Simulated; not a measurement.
# Collinear magnetic orders of Dy in R-3m, not its usual structure, part 2 of 2

A self-consistent run ends on one state, which hangs on the start. Several orders of Dy in R-3m, not its usual structure are therefore started and their energies compared.

Plane-wave spin-polarised DFT; first run at PBE with U = 6 eV on Dy f; each input names its own settings.

So far. Step 2 (Order 1, typed as ferro +++): The run ends ferromagnetic, with moments up to 5.28 μB.

This is not the structure that Dy takes at ambient pressure and room temperature (hexagonal, No. 194); it is a model or a phase of other conditions.

In doubt: a part-filled 4f shell, where there is one, can sit in one of many states (step 7), so energies may not be the lowest and differences between runs may mislead.

## Step 5: Run 4 (antiferro q=(0,0,1/2) +−+−−+)

Level of this step: PBE with U = 6 eV on Dy f; plane-wave spin-polarised DFT, collinear, default PAW files, self-consistent single point.

This order needs a doubled cell of 6 atoms.

File input.yaml:

```yaml
crystal:
  lattice:
    - [1.7933365498, 1.0353833398, 8.5143063909]
    - [-1.7933365498, 1.0353833398, 8.5143063909]
    - [0.0, -4.141533359, 17.0286127818]
  atoms:
    - { symbol: Dy, position: [0.0, 0.0, 0.0], spin: 5.0 }
    - { symbol: Dy, position: [0.0, 0.0, 0.5], spin: -5.0 }
    - { symbol: Dy, position: [0.22202633, 0.22202633, 0.111013165], spin: 5.0 }
    - { symbol: Dy, position: [0.22202633, 0.22202633, 0.611013165], spin: -5.0 }
    - { symbol: Dy, position: [0.77797367, 0.77797367, 0.388986835], spin: -5.0 }
    - { symbol: Dy, position: [0.77797367, 0.77797367, 0.888986835], spin: 5.0 }
magnetization:
  spin_polarized: true
kpoints:
  mp_grid: { grid: [12, 12, 6] }
hamiltonian:
  xc: pbe
  hubbard: { sites: [{ species: Dy, l: f, u_eff: 6.0 }] }
scf:
  occupations: { method: fermi_dirac, width: 0.15 }
  lower_state_search: "off"
checkpoint:
  write: ground.run
  compress: false
  write_wavefunctions: false
  write_every: 100000
```

On the command line:

```
$ dft run input.yaml --threads 2 --pin off --max-ram 5120MiB --backend cpu --events-out ev --progress --plain --runs-dir out
```

Numbers of over 12 decimals in the logs are rounded to 6 here.

The log of the run:

```text
Dy: projections on atomic orbitals take those of the free atom [Kr 4d10] 4f10 5s2 5p6 5d0 6s2, of charge +0.00 (hamiltonian.pseudopotentials.projection_atoms); the dataset's partial waves leave at most 3.1e-4 of an orbital's norm unspanned inside its sphere
band count auto-derived: 92, from the close of a first SCF at 90 (N_el = 120.0; filled up to band 60; 90 by the electrons, moments and atoms)
Engine: dft, aarch64-unknown-linux-gnu
Pseudopotentials: kind: paw
Pseudopotential: Dy, paw, valence charge 20, recommended cutoff 420 eV (normal), Dy.paw
[...]
SCF iter  14: F=—  HF=-63646.492049 eV  |F-HF|=—  |Δ(HF+E_count)|=    6.70e0  Δρ=1.97e-1 (↑1.97e-1 ↓1.97e-1)  dr2=3.44e2  dr2_m=4.57e0  M=0.000 μB ∫|m|=27.116 μB  β_m=0.30  ethr=1.51e-3  ⟨swp⟩=5.2  Hψ=49186  notcnv=0  defer=463
SCF iter  15: F=—  HF=-63645.471056 eV  |F-HF|=—  |Δ(HF+E_count)|=    1.02e0  Δρ=1.91e-1 (↑1.91e-1 ↓1.91e-1)  dr2=3.35e2  dr2_m=2.39e0  M=0.000 μB ∫|m|=27.113 μB  β_m=0.30  ethr=1.51e-3  ⟨swp⟩=3.4  Hψ=26579  notcnv=0  defer=410
Mixer restart at iter 15: flushing history
spin-set hold released at iteration 15 (site moments contracting): the magnetisation degrees of freedom join the quasi-Newton model from the next iteration; the mixer history was flushed
```

Run time: 4.7 min. Hardware: 2 threads of Arm Neoverse V2, shared host; peak memory 4.7 GiB.

Residual by cycle:

cycle, log10 residual and a bar:
```
        1        2.3 #######################
        2        2.6 ###########################
        4        2.4 ########################
        5        2.4 #########################
        6        2.9 ##############################
        7        1.8 ##################
        9        0.3 
       10        2.2 #######################
       11        2.4 #########################
       12        2.6 ###########################
       14        2.5 ##########################
       15        2.5 ##########################
```

The run was cut off at its time limit.

After 15 cycles the residual stands at 335.

## Step 6: Run 5 (antiferro q=(0,1/2,1/2) +−−+−+)

This order needs a doubled cell of 6 atoms.

input.yaml, the sections that differ from step 5:

```yaml
crystal:
  lattice:
    - [1.7933365498, 1.0353833398, 8.5143063909]
    - [-3.5866730996, 2.0707666796, 17.0286127818]
    - [-1.7933365498, -1.0353833397, 17.0286127818]
  atoms:
    - { symbol: Dy, position: [0.0, 0.0, 0.0], spin: 5.0 }
    - { symbol: Dy, position: [0.0, 0.5, 0.0], spin: -5.0 }
    - { symbol: Dy, position: [0.22202633, 0.0, 0.22202633], spin: -5.0 }
    - { symbol: Dy, position: [0.22202633, 0.5, 0.22202633], spin: 5.0 }
    - { symbol: Dy, position: [0.77797367, 0.0, 0.77797367], spin: -5.0 }
    - { symbol: Dy, position: [0.77797367, 0.5, 0.77797367], spin: 5.0 }
kpoints:
  mp_grid: { grid: [12, 6, 12] }
# magnetization, hamiltonian, scf, checkpoint: as in step 5
```

The log of the run:

```text
Dy: projections on atomic orbitals take those of the free atom [Kr 4d10] 4f10 5s2 5p6 5d0 6s2, of charge +0.00 (hamiltonian.pseudopotentials.projection_atoms); the dataset's partial waves leave at most 3.1e-4 of an orbital's norm unspanned inside its sphere
band count auto-derived: 92, from the close of a first SCF at 90 (N_el = 120.0; filled up to band 60; 90 by the electrons, moments and atoms)
Engine: dft, aarch64-unknown-linux-gnu
Pseudopotentials: kind: paw
Pseudopotential: Dy, paw, valence charge 20, recommended cutoff 420 eV (normal), Dy.paw
[...]
with nothing else changed it takes a maximum of at least 5.24 GiB, with nothing to spare, and 5.77 GiB leaves up to a tenth: --max-ram 5.77GiB where that set the maximum, else more of the term that did, and with no share typed, where 5.77 GiB is over 0.88 of the host's memory or its container's limit, a share of 0.88 or more that holds the maximum too (--max-ram-frac F), where one does; The budget is ten elevenths of [...]
`preliminary scf` is the first of a solve's two SCFs, on fewer bands: with scf.n_extra_bands typed, at a count that the run does not raise, a solve makes one SCF (not on a resume, whose deck is fixed)
```

It took 0.74 s on 2 threads; peak memory 0.33 GiB.

The run ended with an error.

The program's message: “Error: memory limit exceeded: the `scf loop` phase of `preliminary scf` needs 5.24 GiB against the run's memory maximum of 5.00 GiB; largest carriers: wavefunctions 2.59 GiB, hubbard atomic tables 1.4 …”

The program's reason: memory limit exceeded: the `scf loop` phase of `preliminary scf` needs 5.24 GiB against the run's memory maximum of 5.00 GiB.

## Step 7: Start 6: antiferro q=(1/2,1/2,1/2) +−+−−+

The density is converged from the given moments; the state reached depends on that start.

The cell is doubled to 6 atoms to hold this order.

input.yaml, the sections that differ from step 6:

```yaml
crystal:
  lattice:
    - [3.5866730996, 2.0707666796, 17.0286127818]
    - [0.0, 2.0707666796, 17.0286127818]
    - [1.7933365498, -1.0353833397, 17.0286127818]
  atoms:
    - { symbol: Dy, position: [0.0, 0.0, 0.0], spin: 5.0 }
    - { symbol: Dy, position: [0.5, 0.0, 0.0], spin: -5.0 }
    - { symbol: Dy, position: [0.888986835, 0.22202633, 0.22202633], spin: 5.0 }
    - { symbol: Dy, position: [0.388986835, 0.22202633, 0.22202633], spin: -5.0 }
    - { symbol: Dy, position: [0.611013165, 0.77797367, 0.77797367], spin: -5.0 }
    - { symbol: Dy, position: [0.111013165, 0.77797367, 0.77797367], spin: 5.0 }
kpoints:
  mp_grid: { grid: [6, 12, 12] }
# magnetization, hamiltonian, scf, checkpoint: as in step 6
```

The log of the run:

```text
[...]
Crystal: 6 atoms, lattice volume = 189.711 Å³
Basis set: ecut = 420 eV, 3645 PW (Γ), FFT grids on a1−a3, a2−a3, a3
Bands: 90, of which v1, the nominal top of the filled ones, is band 60 counted from 1 (59 counted from 0)
Symmetry: 12 space group operations
[...]
k-points: 98 of 864
[...]
Starting moments: Σ|m| = 30 μB on 6 of 6 sites
[...]
k-point 1 ↑: bands = [... 56 lower, 10.5720, 13.1068, 13.1881, 13.4683, 13.6194, 13.6288, 13.6332, 13.6346, ... 28 higher]
  k-point 2 ↑: bands = [... 56 lower, 11.0101, 12.7329, 12.8430, 12.9374, 13.3439, 13.4665, 13.5070, 13.5775, ... 28 higher]
  k-point 97 ↓: bands = [... 56 lower, 10.2898, 13.3933, 13.5317, 13.5327, 13.6227, 13.6227, 13.6378, 13.6378, ... 28 higher]
Occupation matrices written to <dir>
[key lines of the parts left out:]
SCF converged after 40 iterations (37 of them on 90 bands)
Magnetization: 0.0000 μB (60.0000 up, 60.0000 down)
Free energy (F): -63628.113605 eV
Fermi energy:    12.559512 eV
```

Wall time 3.9 min (2 threads); peak memory 2.5 GiB.

The run ends antiferromagnetic, with moments up to 5.22 μB, 89.6 meV an atom below the first run in free energy.

## Step 8: The states side by side

Lowest of the starts tried; no proof of the ground state. Ranking, by row:

```
                     typed order        final state  order kept  energy over the lowest (meV an atom)  energy (meV a magnetic atom)  largest moment (μB)  net moment (μB a cell)  atoms
antiferro q=(1/2,1/2,1/2) +-+--+  antiferromagnetic         yes                                     0                             0                5.216                       0      6
                       ferro +++      ferromagnetic         yes                                 89.63                         89.63                5.284                   15.28      3
```

## Step 9: Results

```
lowest state found                : antiferromagnetic (typed antiferro q=(1/2,1/2,1/2) +−+−−+)
largest site moment in that state : 5.22 μB
net moment a cell in that state   : 0 μB
next state                        : ferromagnetic, 89.6 meV a magnetic atom higher
```

What this shows: Of the runs that finished, the antiferromagnetic state from the start «antiferro q=(1/2,1/2,1/2) +−+−−+» lies lowest, with moments up to 5.22 μB, 90 meV a magnetic atom below the next, a ferromagnetic state. Not in the ranking, since the run did not finish: «antiferro q=(0,1/2,1/2) +−+−−+», «antiferro q=(0,0,1/2) +−−++−», «antiferro q=(0,0,1/2) +−+−−+» and «antiferro q=(0,1/2,1/2) +−−+−+».

**Limits.** Only free energies at a smearing of 0.15 eV are compared; with states at the Fermi level the differences shift at zero width. Only the starts of this study were tried, which is no proof of the ground state: further patterns and wavevectors are not in the ranking. The cell is a computed entry of a database, at its computed volume; whether it is the phase that this substance takes at low temperature was not checked, so the results belong to this structure alone. The program's own search for lower states was off in the run that this rests on. Open f shells have many stationary orbital fillings and no spin–orbit coupling acts here, so the state need not be the lowest and spin-only moments miss the orbital part.

[Logs and program files are shortened in this print: banners, set-up blocks, solver, clock and traceback lines can be left out without a mark of their own.]

[Logs are printed without paths, hosts, clocks, repeated set-up lines and the standing remarks that a program may print on its own settings, such as how far it seeks lower states.]

[Hosts, paths, dates, database ids (printed as entryN), source tags and the programs' standing remarks are cut or masked in the printed files.]

[Where a cell is said to come from a database of computed structures, the database is the Materials Project.]
